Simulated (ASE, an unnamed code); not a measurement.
# Zinc-blende MnS, size series (64 atoms): cost and accuracy of settings

Aim: see how far forces, energy and pressure of zinc-blende MnS, size series (64 atoms) move when the settings change, and what each change costs. A setting counts as converged where the r.m.s. difference of forces stays under 1 % of the r.m.s. force.

Calculated with the unnamed code; Kohn-Sham DFT, PBE, PAW (set soft_2), plane waves.

Report form: the programs' logs are mostly left out.

## 1. The starting structure

The cell holds 64 atoms: 32 Mn and 32 S. Cell: a = 11.200 Å, b = 11.200 Å, c = 11.200 Å, α = 90.0°, β = 90.0°, γ = 90.0°. It derives from MnS (zinc-blende), repeated 2×2×2. Zinc-blende MnS (a = 5.6 Å), 2 x 2 x 2 conventional cells; every coordinate displaced by a Gaussian of 0.05 Å.

What the set-up can't give: Without a Hubbard term or exact exchange, open shells on Mn are likely too delocalised. The Brillouin zone is sampled at Γ only, in a cell whose shortest periodic width is 11 Å.

## 2. Plane-wave single point

The first run fixes the reference, at a cutoff of 420 eV.

File input.yaml:

```yaml
crystal:
  lattice:
    - [11.2, 0.0, 0.0]
    - [0.0, 11.2, 0.0]
    - [0.0, 0.0, 11.2]
  atoms:
    - { symbol: Mn, position: [0.00235, 0.99964, 0.99864], spin: 4.5 }
    - { symbol: S, position: [0.12951, 0.12713, 0.1255] }
    - { symbol: Mn, position: [0.99805, 0.24713, 0.25229], spin: 4.5 }
    - { symbol: S, position: [0.12676, 0.37593, 0.38079] }
    - { symbol: Mn, position: [0.2476, 0.99682, 0.24564], spin: 4.5 }
    - { symbol: S, position: [0.37414, 0.12363, 0.37869] }
    - { symbol: Mn, position: [0.25234, 0.24884, 0.00693], spin: 4.5 }
    - { symbol: S, position: [0.36785, 0.37951, 0.12542] }
[... 52 atom lines left out ...]
    - { symbol: Mn, position: [0.75067, 0.50141, 0.74959], spin: 4.5 }
    - { symbol: S, position: [0.88058, 0.62361, 0.87196] }
    - { symbol: Mn, position: [0.74903, 0.75061, 0.50096], spin: 4.5 }
    - { symbol: S, position: [0.88264, 0.8743, 0.62711] }
magnetization:
  spin_polarized: true
kpoints:
  mp_grid: { grid: [1, 1, 1] }
hamiltonian:
  xc: pbe
scf:
  occupations: { method: fermi_dirac, width: 0.025 }
  lower_state_search: "off"
output:
  forces: true
  stress: true
  populations: intrinsic
  dos:
    method: { smearing: { sigma: 0.15 } }
    de: 0.1
    projected: { site_lists: { Mn: [Mn], S: [S] } }
  eigenvalues: true
  write_density: true
  write_potential: true
  volumetric_format: npy
```

Launch:

```bash
> dft run input.yaml --threads 4 --pin off --max-ram 8192MiB --backend cpu --events-out ev --progress --plain --runs-dir out
```

Wall time 41 s (4 threads of Intel Xeon Platinum 8559C (Emerald Rapids), shared host); peak memory 3.6 GiB; 2.7 min of CPU time.

Numbers from this run:

| Property | Result |
| --- | --- |
| free energy | -153657.8602 eV |
| free energy per atom | -2400.9041 eV/atom |
| SCF cycles | 21 |
| pressure | 0.3697 GPa |
| r.m.s. force component | 0.35 eV/Å |
| longest force | 1.245 eV/Å |
| Fermi energy | 7.418 eV |
| levels partly filled by over 2 per cent | 9 |
| total moment | 154 μB |
| absolute moment | 154 μB |

The r.m.s. force component of 0.35 eV/Å and the pressure of 0.37 GPa set the scale for the differences below.

## 3. Dispersion D3(BJ)+ATM

Semilocal functionals miss long-range dispersion, so a term for it is added. Such a term doesn't depend on the density, so the levels stay.

This step: Kohn-Sham DFT, PBE+D3(BJ) with three-body term, PAW (set soft_2), plane waves (unnamed code).

input.yaml, as its differences from that of step 2:

```diff
@@ -13,2 +13,3 @@
   xc: pbe
+  dispersion: d3bjatm
 scf:
@@ -25,4 +26 @@
   eigenvalues: true
-  write_density: true
-  write_potential: true
-  volumetric_format: npy
```

Elapsed: 39 s, on 4 threads; peak memory 3.6 GiB.

Forces differ from the reference by 1.3 meV/Å r.m.s., 0.37 % of their size; the pressure by -2.4 GPa.

## 4. Functional r2SCAN (500 eV)

The meta-GGA r2SCAN uses the kinetic energy density as well as the density and its gradient. Besides, the cutoff goes from 420 to 500 eV.

This step: Kohn-Sham DFT, r2SCAN, PAW (set soft_2), plane waves (unnamed code).

input.yaml, as its differences from that of step 3:

```diff
@@ -12,4 +12,3 @@
 hamiltonian:
-  xc: pbe
-  dispersion: d3bjatm
+  xc: r2scan
 scf:
@@ -20,3 +19,3 @@
   stress: true
-  populations: intrinsic
+  populations: true
   dos:
```

Wall time 2.2 min (4 threads); peak memory 6.5 GiB; 8.6 min of CPU time.

The program notes that the stability of the SCF solution was not settled.

Forces differ from the reference by 65 meV/Å r.m.s., 19 % of their size; the pressure by +1.9 GPa. It took 2.2 min and 17 cycles; the reference's time can't be set against it, since the two runs asked for unlike analyses.

## 5. Functional BLYP

BLYP pairs Becke exchange with LYP correlation, a common choice for molecules and liquids; it tends to underbind solids.

This step: Kohn-Sham DFT, BLYP, PAW (set soft_2), plane waves (unnamed code).

input.yaml, as its differences from that of step 4:

```diff
@@ -12,3 +12,3 @@
 hamiltonian:
-  xc: r2scan
+  xc: blyp
 scf:
@@ -21,3 +21,3 @@
   dos:
-    method: { smearing: { sigma: 0.15 } }
+    method: { smearing: { sigma: 0.08 } }
     de: 0.1
```

Elapsed: 38 s, on 4 threads; peak memory 3.5 GiB.

Forces differ from the reference by 18 meV/Å r.m.s., 5.2 % of their size; the pressure by +3.2 GPa.

## 6. Cutoff 300 eV

The basis is cut, and this run measures the price in accuracy. It goes from 420 to 300 eV.

This step: Kohn-Sham DFT, PBE, PAW (set soft_2), plane waves (unnamed code).

input.yaml, as its differences from that of step 5:

```diff
@@ -12,3 +12,3 @@
 hamiltonian:
-  xc: blyp
+  xc: pbe
 scf:
@@ -21,3 +21,3 @@
   dos:
-    method: { smearing: { sigma: 0.08 } }
+    method: { smearing: { sigma: 0.15 } }
     de: 0.1
@@ -25 +25,3 @@
   eigenvalues: true
+basis:
+  ecutwfc: "300 eV"
```

Run time: 29 s. Hardware: 4 threads; peak memory 2.4 GiB; 1.8 min of CPU time.

The program notes that the cutoff lies under the one recommended for these potentials.

Forces differ from the reference by 6.9 meV/Å r.m.s., 2.0 % of their size, over a tolerance of 1 %; the energy by +68 meV/atom and the pressure by +0.22 GPa. The setting is coarser than the default on purpose.

## 7. Cutoff 350 eV

A lower cutoff means fewer plane waves; the question is what that does to the forces. It goes from 420 to 350 eV.

input.yaml, as its differences from that of step 6:

```diff
@@ -21,3 +21,3 @@
   dos:
-    method: { smearing: { sigma: 0.15 } }
+    method: { smearing: { sigma: 0.1 } }
     de: 0.1
@@ -26,2 +26,2 @@
 basis:
-  ecutwfc: "300 eV"
+  ecutwfc: "350 eV"
```

Run time: 33 s. Hardware: 4 threads; peak memory 2.9 GiB; 2.1 min of CPU time.

Forces differ from the reference by 0.70 meV/Å r.m.s., 0.20 % of their size, well within a tolerance of 1 %; the energy by +4.9 meV/atom.

## 8. The ladder side by side

Each row is set against the plane-wave reference (Kohn-Sham DFT, PBE, PAW (set soft_2), plane waves; r.m.s. force component 0.350 eV/Å). Energies are set beside the reference only for runs with its functional, potentials and electron count. The program adds a Pulay correction for the finite basis to its stress, so pressure follows the cutoff otherwise than in a code without one. Times are for 4 threads of Intel Xeon Platinum 8559C (Emerald Rapids), shared host. The reference's time includes grids, which some other runs skip.

| run | Δ force, r.m.s. (meV/Å) | share of r.m.s. force (%) | Δ energy (meV/atom) | Δ pressure (GPa) | cycles | time | host memory (GiB) | moment (μB) |
| --- | --- | --- | --- | --- | --- | --- | --- | --- |
| reference | - | - | - | - | 21 | 41 s | 3.6 | 154.0 |
| dispersion D3(BJ)+ATM | 1.31 | 0.374 | - | -2.37 | 21 | 39 s | 3.6 | 154.0 |
| functional r2SCAN (500 eV) | 65.4 | 18.7 | - | 1.89 | 17 | 2.2 min | 6.5 | 160.0 |
| functional BLYP | 18.3 | 5.22 | - | 3.23 | 20 | 38 s | 3.5 | 154.0 |
| cutoff 300 eV | 6.93 | 1.98 | 68.2 | 0.224 | 21 | 29 s | 2.4 | 154.0 |
| cutoff 350 eV | 0.699 | 0.200 | 4.91 | 0.0106 | 21 | 33 s | 2.9 | 154.0 |

## 9. The reference in detail

With the settings judged, the reference run is read for its physics.

Length of the force by element:

| element | coordination | atoms | mean length of the force (eV/Å) | spread | least | most |
| --- | --- | --- | --- | --- | --- | --- |
| Mn | all | 32 | 0.541 | 0.172 | 0.203 | 0.921 |
| S | all | 32 | 0.605 | 0.216 | 0.149 | 1.24 |

Intrinsic-atomic-orbital charges by element:

| element | coordination | atoms | mean charge (e) | spread | least | most |
| --- | --- | --- | --- | --- | --- | --- |
| Mn | all | 32 | 0.967 | 0.0131 | 0.936 | 1.000 |
| S | all | 32 | -0.967 | 0.0116 | -0.996 | -0.946 |

Magnetic moments by element:

| element | coordination | atoms | mean moment (μB) | spread | least | most |
| --- | --- | --- | --- | --- | --- | --- |
| Mn | all | 32 | 4.05 | 0.0443 | 3.94 | 4.14 |
| S | all | 32 | 0.104 | 0.0039 | 0.0948 | 0.111 |

States in the cell by windows of 1 eV, zero at the Fermi level; the larger projections on atomic orbitals stand beside the total:

| from (eV) | to (eV) | total up | total down | Mn d | S p | Mn s | S s |
| --- | --- | --- | --- | --- | --- | --- | --- |
| -14 | -13 | 24.7 | 13.0 | 1.2 | 0.1 | 5.0 | 31.2 |
| -13 | -12 | 7.2 | 19.0 | 1.0 | 0.0 | 1.2 | 23.8 |
| -12 | -7 | 0.0 | 0.0 | 0.0 | 0.0 | 0.0 | 0.0 |
| -7 | -6 | 0.2 | 0.0 | 0.0 | 0.1 | 0.0 | 0.0 |
| -6 | -5 | 34.8 | 5.5 | 8.2 | 26.3 | 5.2 | 0.3 |
| -5 | -4 | 58.8 | 32.2 | 31.6 | 53.8 | 4.4 | 0.4 |
| -4 | -3 | 39.9 | 54.4 | 46.0 | 46.4 | 0.4 | 0.1 |
| -3 | -2 | 61.2 | 3.9 | 53.6 | 8.7 | 0.9 | 0.9 |
| -2 | -1 | 27.8 | 0.0 | 16.5 | 9.3 | 0.4 | 0.6 |
| -1 | 0 | 30.4 | 3.1 | 15.4 | 16.5 | 0.0 | 0.1 |
| 0 | 1 | 3.3 | 50.9 | 47.1 | 2.6 | 0.7 | 0.2 |
| 1 | 2 | 0.7 | 64.6 | 57.9 | 2.6 | 1.1 | 1.0 |
| 2 | 3 | 5.7 | 40.0 | 30.9 | 7.3 | 1.9 | 0.7 |
| 3 | 4 | 7.4 | 6.5 | 1.9 | 1.9 | 4.8 | 1.1 |
| 4 | 5 | 26.8 | 8.9 | 1.2 | 3.5 | 10.5 | 1.5 |

The stored curve holds about 416 of the 672 electrons; the rest, give or take the few that broadening carries across the Fermi level, lie in deeper levels below its range.

The levels nearest the highest filled one (over half full), pooled over k-points and spins:

| level less the highest filled one (eV) | occupation |
| --- | --- |
| -0.570 | 1 |
| -0.556 | 1 |
| -0.553 | 1 |
| -0.537 | 1 |
| -0.512 | 1 |
| 0 | 0.636 |
| 0.017 | 0.47 |
| 0.0185 | 0.455 |
| 0.0273 | 0.37 |
| 0.0366 | 0.288 |
| 0.0399 | 0.262 |
| 0.0446 | 0.227 |

Spin density in the ac plane at fractional y = 0.002, with atoms of Mn within 0.2 Å of it.

Values in e/Å³, 13 rows by 16 columns, each cell a mean:
```
1.9 0.2 0.0 0.0 0.0 0.0 0.1 1.1 1.9 0.2 0.0 0.0 0.0 0.0 0.1 1.1
0.0 0.0 0.0 0.0 0.0 0.0 0.0 0.0 0.1 0.0 0.0 0.0 0.0 0.0 0.0 0.0
0.0 0.0 0.1 0.9 1.7 0.2 0.0 0.0 0.0 0.0 0.1 1.1 1.6 0.1 0.0 0.0
0.0 0.0 0.1 1.8 3.3 0.3 0.0 0.0 0.0 0.0 0.1 1.9 2.7 0.2 0.0 0.0
0.0 0.0 0.0 0.1 0.1 0.0 0.0 0.0 0.0 0.0 0.0 0.1 0.1 0.0 0.0 0.0
1.0 0.1 0.0 0.0 0.0 0.0 0.1 0.6 0.8 0.1 0.0 0.0 0.0 0.0 0.1 0.8
3.3 0.2 0.0 0.0 0.0 0.0 0.1 2.6 3.3 0.2 0.0 0.0 0.0 0.0 0.1 2.4
0.2 0.0 0.0 0.0 0.0 0.0 0.0 0.2 0.2 0.0 0.0 0.0 0.0 0.0 0.0 0.2
0.0 0.0 0.0 0.2 0.2 0.0 0.0 0.0 0.0 0.0 0.0 0.2 0.3 0.1 0.0 0.0
0.0 0.0 0.1 2.4 3.5 0.2 0.0 0.0 0.0 0.0 0.1 1.8 4.2 0.4 0.0 0.0
0.0 0.0 0.1 0.7 0.9 0.1 0.0 0.0 0.0 0.0 0.0 0.4 0.8 0.1 0.0 0.0
0.1 0.0 0.0 0.0 0.0 0.0 0.0 0.1 0.1 0.0 0.0 0.0 0.0 0.0 0.0 0.1
3.0 0.3 0.0 0.0 0.0 0.0 0.1 1.7 3.0 0.3 0.0 0.0 0.0 0.0 0.1 1.6
```
Columns run along a (11.2 Å), rows up along c (11.2 Å). Atoms in or near the plane, at fractional coordinates: Mn at (0.00, 0.00), Mn at (0.25, 0.25), Mn at (0.00, 0.51), Mn at (0.25, 0.75), Mn at (0.50, 0.00), Mn at (0.76, 0.25), Mn at (0.50, 0.50), Mn at (0.75, 0.75).

(Part 1 of 2 ends here.)

[Logs are printed without paths, hosts, clocks, repeated set-up lines and the standing remarks that a program may print on its own settings, such as how far it seeks lower states.]

[Hosts, paths, dates, database ids (printed as entryN), source tags and the programs' standing remarks are cut or masked in the printed files.]
